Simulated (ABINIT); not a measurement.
# HfS2: optical spectrum from first principles

Wanted: where HfS2 starts to absorb, how strongly, and its refractive index.

Calculated with ABINIT 10.8.3; DFT, PBE, plane waves with norm-conserving potentials (PseudoDojo), scalar-relativistic, independent-particle linear optical response without local fields.

## 1. The starting structure

It takes space group P-3m1 (No. 164, trigonal). The conventional cell has a = 3.640 Å, b = 3.640 Å, c = 6.056 Å, α = 90.00°, β = 90.00°, γ = 120.00°. Nearest to Hf lie 6 S at 2.54 Å. Nearest to S lie 3 Hf at 2.54 Å. Farther neighbours and most contacts between anions are not listed.

## 2. Ground state, bands and velocity matrix elements

The self-consistent density comes first; it also tells whether there is a gap, which decides the occupations and the need for a Drude term.

This step: DFT, PBE, plane waves with norm-conserving potentials (PseudoDojo), scalar-relativistic, ground state, bands at fixed density and velocity matrix elements (ABINIT 10.8.3).

Contents of run.abi:

```
# ground state, bands on a dense mesh, and the derivatives d/dk of the wave functions
ndtset 3

ngkpt1 7 7 4
shiftk1 0.0 0.0 0.0
tolvrs1 1.0d-12
nband1 16
prtden1 1

iscf2 -2
getden2 1
ngkpt2 10 10 5
shiftk2 0.0 0.0 0.0
kptopt2 1
nband2 43
nbdbuf2 4
tolwfr2 1.0d-14

optdriver3 8
wfk_task3 "wfk_ddk"
prtevk3 1
getwfk3 2
getden3 1
iscf3 -2
ngkpt3 10 10 5
shiftk3 0.0 0.0 0.0
kptopt3 1
nband3 43

nshiftk 1
occopt 3
tsmear 0.001837
ecut 35.0
nstep 80
iomode 3
chksymbreak 0
chkprim 0
chksymtnons 0
acell 3*1.0 Angstrom
rprim
  3.639664179986 0.000000000000 0.000000000000
  -1.819832089993 3.152041641112 0.000000000000
  0.000000000000 0.000000000000 6.055562470000
natom 3
ntypat 2
znucl 72 16
typat 1 2 2
xred
  0.000000000000 0.000000000000 0.000000000000
  0.333333333333 0.666666666667 0.236047950000
  0.666666666667 0.333333333333 0.763952050000
pseudos "Hf.upf, S.upf"
```

The run is started by

```
> mpirun -n 4 abinit run.abi
```

Numbers of over 12 decimals in the logs are rounded to 6 here.

The program printed:

```text
DATASET    1 : space group P-3 m 1 (#164); Bravais hP (primitive hexag.)
 DATASET    2 : space group P-3 m 1 (#164); Bravais hP (primitive hexag.)
 DATASET    3 : space group P-3 m 1 (#164); Bravais hP (primitive hexag.)
            ngfft          40      40      64
                         0.03061    0.03061    0.01020    0.03061    0.03061    0.03061
                         0.03061    0.03061    0.03061    0.06122    0.06122    0.06122
                         0.06122    0.06122    0.00510    0.03061    0.03061    0.03061
                         0.03061    0.06122    0.03061    0.03061
                         0.01200    0.02400    0.02400    0.02400    0.01200    0.02400
                         0.01200    0.01200    0.00400    0.01200    0.01200    0.01200
                         0.01200    0.01200    0.01200    0.01200    0.01200    0.01200
                         0.02400    0.02400    0.02400    0.02400    0.02400    0.02400
                         0.02400    0.02400    0.02400    0.02400    0.02400    0.02400
                         0.00400    0.01200    0.01200    0.01200    0.01200    0.01200
                         0.01200    0.01200    0.01200    0.01200    0.02400    0.02400
                         0.01200    0.02400    0.02400    0.02400    0.01200    0.02400
                         0.01200    0.01200    0.00400    0.01200    0.01200    0.01200
                         0.01200    0.01200    0.01200    0.01200    0.01200    0.01200
                         0.02400    0.02400    0.02400    0.02400    0.02400    0.02400
                         0.02400    0.02400    0.02400    0.02400    0.02400    0.02400
                         0.00400    0.01200    0.01200    0.01200    0.01200    0.01200
[...]
== DATASET  1 ==================================================================
 Real(R)+Recip(G) space primitive vectors, cartesian coordinates (Bohr,Bohr^-1):
 R(1)=  6.8779685  0.0000000  0.0000000  G(1)=  0.1453918  0.0839420  0.0000000
 R(2)= -3.4389842  5.9564954  0.0000000  G(2)=  0.0000000  0.1678840  0.0000000
 R(3)=  0.0000000  0.0000000 11.4433546  G(3)=  0.0000000  0.0000000  0.0873870
 Unit cell volume ucvol=  4.6881808E+02 bohr^3
 Angles (23,13,12)=  9.00000000E+01  9.00000000E+01  1.20000000E+02 degrees
 getcut: wavevector=  0.0000  0.0000  0.0000  ngfft=  40  40  64
     iter   Etot(hartree)      deltaE(h)  residm     vres2
 ETOT  1  -78.581904152387    -7.858E+01 5.088E-02 3.196E+02
 ETOT  2  -78.627128587739    -4.522E-02 2.040E-02 3.280E+02
 ETOT  3  -78.659956540261    -3.283E-02 4.457E-03 1.946E+00
 ETOT  4  -78.660151969419    -1.954E-04 3.688E-03 1.841E-01
 ETOT  5  -78.660162738800    -1.077E-05 2.486E-03 7.017E-03
 ETOT  6  -78.660162974419    -2.356E-07 1.268E-03 1.621E-03
 ETOT  7  -78.660163038289    -6.387E-08 6.643E-04 5.488E-05
 ETOT  8  -78.660163039871    -1.582E-09 8.062E-04 3.420E-06
 ETOT  9  -78.660163039990    -1.193E-10 1.023E-03 8.189E-08
 ETOT 10  -78.660163039994    -4.050E-12 1.466E-03 5.806E-10
 ETOT 11  -78.660163039994     4.263E-13 2.180E-03 2.779E-11
 ETOT 12  -78.660163039993     1.080E-12 1.979E-03 8.679E-13
 At SCF step   12       vres2   =  8.68E-13 < tolvrs=  1.00E-12 =>converged.
 Cartesian components of stress tensor (hartree/bohr^3)
  sigma(1 1)= -5.06321001E-05  sigma(3 2)=  0.00000000E+00
  sigma(2 2)= -5.06321001E-05  sigma(3 1)=  0.00000000E+00
  sigma(3 3)= -7.70045236E-05  sigma(2 1)=  0.00000000E+00
 Mean square residual over all n,k,spin=   62.657E-07; max=  19.786E-04
 Fermi (or HOMO) energy (hartree) =   0.18417   Average Vxc (hartree)=  -0.35349
 Eigenvalues (hartree) for nkpt=  28  k points:
 kpt#   1, nband= 16, wtk=  0.00510, kpt=  0.0000  0.0000  0.0000 (reduced coord)
  -2.11675   -0.96450   -0.96047   -0.96047   -0.31570   -0.25492   -0.00501    0.06063
   0.06063    0.15932    0.16017    0.16017    0.23679    0.23679    0.26185    0.36701
   2.00000    2.00000    2.00000    2.00000    2.00000    2.00000    2.00000    2.00000
   2.00000    2.00000    2.00000    2.00000    0.00000    0.00000    0.00000    0.00000
kinetic             :  2.21195857491050E+01
hartree             :  1.85246207210934E+01
xc                  : -2.06275287399776E+01
Ewald energy        : -4.65583702050108E+01
psp_core            :  2.04671576429067E+00
local_psp           : -5.99424135000481E+01
non_local_psp       :  5.77722718705248E+00
internal            : -7.86601630234950E+01
'-kT*entropy'       : -1.64976698851288E-08
total_energy        : -7.86601630399927E+01
total_energy_eV     : -2.14045207865308E+03
 Cartesian components of stress tensor (hartree/bohr^3)
  sigma(1 1)= -5.06321001E-05  sigma(3 2)=  0.00000000E+00
  sigma(2 2)= -5.06321001E-05  sigma(3 1)=  0.00000000E+00
  sigma(3 3)= -7.70045236E-05  sigma(2 1)=  0.00000000E+00
-Cartesian components of stress tensor (GPa)         [Pressure=  1.7483E+00 GPa]
== DATASET  2 ==================================================================
 Real(R)+Recip(G) space primitive vectors, cartesian coordinates (Bohr,Bohr^-1):
 R(1)=  6.8779685  0.0000000  0.0000000  G(1)=  0.1453918  0.0839420  0.0000000
 R(2)= -3.4389842  5.9564954  0.0000000  G(2)=  0.0000000  0.1678840  0.0000000
 R(3)=  0.0000000  0.0000000 11.4433546  G(3)=  0.0000000  0.0000000  0.0873870
 Unit cell volume ucvol=  4.6881808E+02 bohr^3
 Angles (23,13,12)=  9.00000000E+01  9.00000000E+01  1.20000000E+02 degrees
 getcut: wavevector=  0.0000  0.0000  0.0000  ngfft=  40  40  64
 Mean square residual over all n,k,spin=   49.447E-16; max=  99.967E-16
 Eigenvalues (hartree) for nkpt=  58  k points:
 kpt#   1, nband= 43, wtk=  0.00200, kpt=  0.0000  0.0000  0.0000 (reduced coord)
  -2.11675   -0.96450   -0.96047   -0.96047   -0.31570   -0.25492   -0.00501    0.06063
   0.06063    0.15932    0.16017    0.16017    0.23679    0.23679    0.26185    0.36476
   0.36699    0.36699    0.37837    0.51398    0.51398    0.59053    0.63892    0.68091
   0.68326    0.68326    0.69878    0.69878    0.75242    0.75242    0.77420    0.78923
   0.88809    0.92152    0.92152    1.01404    1.06892    1.06892    1.07207    1.07207
== DATASET  3 ==================================================================
            ngfft          40      40      64
[...]
0.03061    0.06122    0.03061    0.03061
[...]
0.01200    0.01200    0.01200    0.01200    0.02400    0.02400
                         0.01200    0.02400    0.02400    0.02400    0.01200    0.02400
                         0.01200    0.01200    0.00400    0.01200    0.01200    0.01200
                         0.01200    0.01200    0.01200    0.01200    0.01200    0.01200
                         0.02400    0.02400    0.02400    0.02400    0.02400    0.02400
                         0.02400    0.02400    0.02400    0.02400    0.02400    0.02400
                         0.00400    0.01200    0.01200    0.01200    0.01200    0.01200
                         0.01200    0.01200    0.01200    0.01200    0.02400    0.02400
[shortened to cell, iterations, levels, energies and stress; the echo of variables, forces, comments, warnings and credits are left out]
```

Wall time 1.9 min (4 MPI ranks of Intel Xeon Platinum 8488C (Sapphire Rapids), shared host); peak memory 0.15 GiB; 7.4 min of CPU time.

This step gave:

- total energy: -78.66 Ha
- gap on the k-mesh: 1.229 eV
- direct gap on the mesh: 1.973 eV

There is a gap, 1.23 eV on this mesh (points off the mesh can give less), so no carriers' term is needed.

## 3. Optical response

With the density converged, the vertical transitions are summed over the zone.

This step: DFT, PBE, plane waves with norm-conserving potentials (PseudoDojo), scalar-relativistic, independent-particle linear optical response without local fields (ABINIT 10.8.3).

Contents of optic.abi:

```
&FILES
 ddkfile_1 = 'runo_DS3_1_EVK.nc',
 ddkfile_2 = 'runo_DS3_2_EVK.nc',
 ddkfile_3 = 'runo_DS3_3_EVK.nc',
 wfkfile = 'runo_DS2_WFK.nc'
/
&PARAMETERS
 broadening = 0.001837,
 domega = 0.0020212,
 maxomega = 0.80849,
 scissor = 0.0,
 tolerance = 0.002,
 nband_sum = 39
/
&COMPUTATIONS
 num_lin_comp = 2,
 lin_comp = 11, 33,
 num_nonlin_comp = 0,
 num_linel_comp = 0,
 num_nonlin2_comp = 0
/
```

The run is started by

```
> optic optic.abi
```

The program printed:

```text

 OPTIC has originally been developed by
 S. Sharma, J. K. Dewhurst and C. Ambrosch-Draxl, Phys. Rev. B 67, 165332 (2003), and
 S. Sharma and C. Ambrosch-Draxl, Physica Scripta T 109 (2004).

 rprimd(bohr)      =   6.87797   0.00000   0.00000
                      -3.43898   5.95650   0.00000
                       0.00000   0.00000  11.44335
 natom             =       3
 nkpt,mband        =      58      43
 ecut              =  35.00000 Ha
 newocc: new Fermi energy is       0.184035 , with nelect=     24.000000, Number of bisection calls: 31
 Fermi level: 5.0078  (eV)

 fermie            =   0.18403 Ha   5.00784 eV
 Scissor shift     =   0.00000 Ha
 Tolerance on closeness to singularities     =   0.00200 Ha
 Smearing factor      =   0.00184 Ha
 Will use the antiresonant approximation (meaning that the antiresonant terms are neglected)
 Will not perform the bands decomposition
 linear coeffs to be calculated :
 11 33
 non-linear coeffs to be calculated :

 electronic part of electro-optic coeffs to be calculated :

 non-linear coeffs (V2) to be calculated :

 linear optic matrix elements will be printed :0
 optic : Call pmat2cart
 No scissor shift to be applied. Returning to main optic routine.
 optic : Call linopt
  linopt            1           1
 calculated the component:           1           1   of dielectric function
  with broadening:         (0.000000,1.83700000000000009E-003)
 and scissors shift:   0.000000
 energy window:   87.865961      eV   3.229015      Ha
  linopt            3           3
 calculated the component:           3           3   of dielectric function
  with broadening:         (0.000000,1.83700000000000009E-003)
 and scissors shift:   0.000000
 energy window:   87.865961      eV   3.229015      Ha
 optic : Call nlinopt
 optic : Call linelop
 optic : Call nonlinopt

================================================================================

 Calculation completed.
-
program: optic
version: 10.8.3
start_datetime:
end_datetime:
overall_cpu_time:           0.3
overall_wall_time:           0.3
mpi_procs: 1
omp_threads: 1
...
```

Run time: 0.94 s. Hardware: 1 thread; peak memory 0.05 GiB.

This step gave:

```
electronic dielectric constant ε∞, mean over x, y and z (by symmetry where fewer were run) : 9.255
centre of weight of the strongest loss peak in the window                                  : 19.38 eV
```

The Im ε has structure finer than the step of the table below, so its rows give means over 1 eV, whole bins alone (the curve runs from 0.0550 to 21.9 eV). Peaks (eV: height): E ∥ x 2.4: 26.4, 3.2: 12.6, 5.6: 11.0, 6.3: 11.5; E ∥ z 6.0: 10.2, 6.7: 8.83, 7.2: 8.64, 7.5: 8.24, 7.9: 7.81, 8.3: 8.15, 8.8: 10.2.

Sum at mesh points, not converged in k; values under the direct gap are tails of Lorentzian lines. The Im ε by photon energy; means over each step:

```csv
photon energy (eV),E ∥ x,E ∥ z
1,0.137,0.0568
2,7.14,2.45
3,12.6,3.93
4,3.47,3.39
5,5.89,4.09
6,9.37,7.18
7,7.50,6.94
8,4.58,6.86
9,4.02,7.09
10,3.49,3.10
11,2.07,2.15
12,2.00,1.94
13,2.04,2.43
14,1.65,2.16
15,1.30,1.14
16,0.787,0.714
17,0.465,0.555
18,0.255,0.357
19,0.215,0.244
20,0.170,0.176
21,0.145,0.154
```

The reflectivity at normal incidence has structure finer than the step of the table below, so its rows give means over 1 eV, whole bins alone (the curve runs from 0.0550 to 21.9 eV). Peaks (eV: height): E ∥ x 2.7: 61.4, 3.5: 51.9, 7.3: 49.7, 15.7: 48.0, 16.3: 52.4, 17.5: 59.8, 18.3: 53.2; E ∥ z 9.3: 53.2, 9.8: 53.8, 15.1: 51.2, 15.7: 52.3, 16.4: 51.0, 17.3: 51.4, 18.4: 53.1.

Sum at mesh points, not converged in k. The reflectivity at normal incidence by photon energy; means over each step:

```csv
photon energy (eV),E ∥ x (%),E ∥ z (%)
1,29.7,21.6
2,41.2,27.3
3,43.9,23.5
4,22.6,21.1
5,27.6,24.6
6,36.8,30.6
7,41.6,30.4
8,35.2,32.1
9,33.5,44.0
10,37.0,46.7
11,39.6,36.0
12,26.1,25.0
13,27.8,23.2
14,34.0,42.1
15,38.5,43.5
16,45.5,45.7
17,49.5,41.9
18,49.9,43.7
19,33.4,36.6
20,21.1,21.0
21,12.3,12.3
```

The loss function −Im 1/ε at q → 0 has structure finer than the step of the table below, so its rows give means over 1 eV, whole bins alone (the curve runs from 0.0550 to 21.9 eV). Peaks (eV: height): E ∥ x 17.9: 2.35, 18.5: 4.13, 19.1: 4.83, 19.4: 5.66, 19.6: 5.54, 20.5: 3.30; E ∥ z 18.5: 3.38, 19.6: 6.92, 20.6: 3.80.

Sum at mesh points, not converged in k; values under the direct gap are tails of Lorentzian lines. Table of loss function −Im 1/ε at q → 0 by energy loss; means over each step:

```csv
energy loss (eV),E ∥ x,E ∥ z
1,9.7e-4,9.7e-4
2,0.0107,0.0230
3,0.0857,0.0710
4,0.159,0.0804
5,0.0746,0.0632
6,0.0966,0.0942
7,0.130,0.121
8,0.209,0.138
9,0.240,0.126
10,0.251,0.220
11,0.365,0.378
12,0.479,0.496
13,0.456,0.412
14,0.482,0.314
15,0.510,0.485
16,0.624,0.689
17,0.904,1.05
18,2.05,1.74
19,4.42,3.77
20,4.09,4.10
21,2.07,2.13
```

From ε follow the optical constants at some laser and lamp lines:

```csv
wavelength (nm),n x,k x,R (%) x,1/α x,n z,k z,R (%) z,1/α z
1064,3.44,0.023,30.2,3.7 µm,2.76,0.012,21.9,7.1 µm
800,3.69,0.047,33.0,1.3 µm,2.89,0.026,23.6,2.4 µm
532,5.32,1.518,49.7,28 nm,3.19,0.652,29.1,65 nm
405,2.85,1.159,29.4,28 nm,2.47,0.337,18.7,96 nm
365,2.46,2.126,40.3,14 nm,3.01,0.905,28.8,32 nm
308,2.00,0.617,14.8,40 nm,2.39,0.360,17.7,68 nm
193,2.06,2.112,40.4,7.3 nm,2.21,1.284,26.0,12 nm
```

Below the direct gap, k and the depth come from the tails of the Lorentzian lines, not from transitions.

Rows near the edge hang on the gap, which this functional as a rule makes too small, and phonon-assisted absorption is left out.

## 4. Summary of results

- electronic dielectric constant ε∞, mean over x, y and z (by symmetry where fewer were run) (independent particles): 9.25
- centre of weight of the strongest loss peak in the window, first axis: 19.4 eV

What this shows: At this level (PBE, independent particles) HfS2 has a mean ε∞ = 9.25 and n = 3.32 at 1550 nm (E ∥ x). On the mesh the gap is 1.23 eV and the least direct gap 1.97 eV, so on this mesh the band edges lie at different points. The static values by axis are 10.38 (x), 6.99 (z). Excitons and phonon-assisted transitions are missing, and so are local fields; PBE gaps are as a rule too small, which pulls the onset down and ε∞ up. Spin-orbit coupling is left out although heavy atoms are present. The mesh misses the corner K of the hexagonal zone, so gaps read from it can be too wide where band edges lie there. The sum runs over mesh points 0.21 Å⁻¹ apart with no interpolation, so peaks are partly noise of the mesh and static values carry its error. Besides steps told in other documents, this task had 1 run with a known fault of program or setting; those not told in a step above aren't shown.

[Logs are printed without paths, hosts, clocks, repeated set-up lines and the standing remarks that a program may print on its own settings, such as how far it seeks lower states.]

[Hosts, paths, dates, database ids (printed as entryN), source tags and the programs' standing remarks are cut or masked in the printed files.]
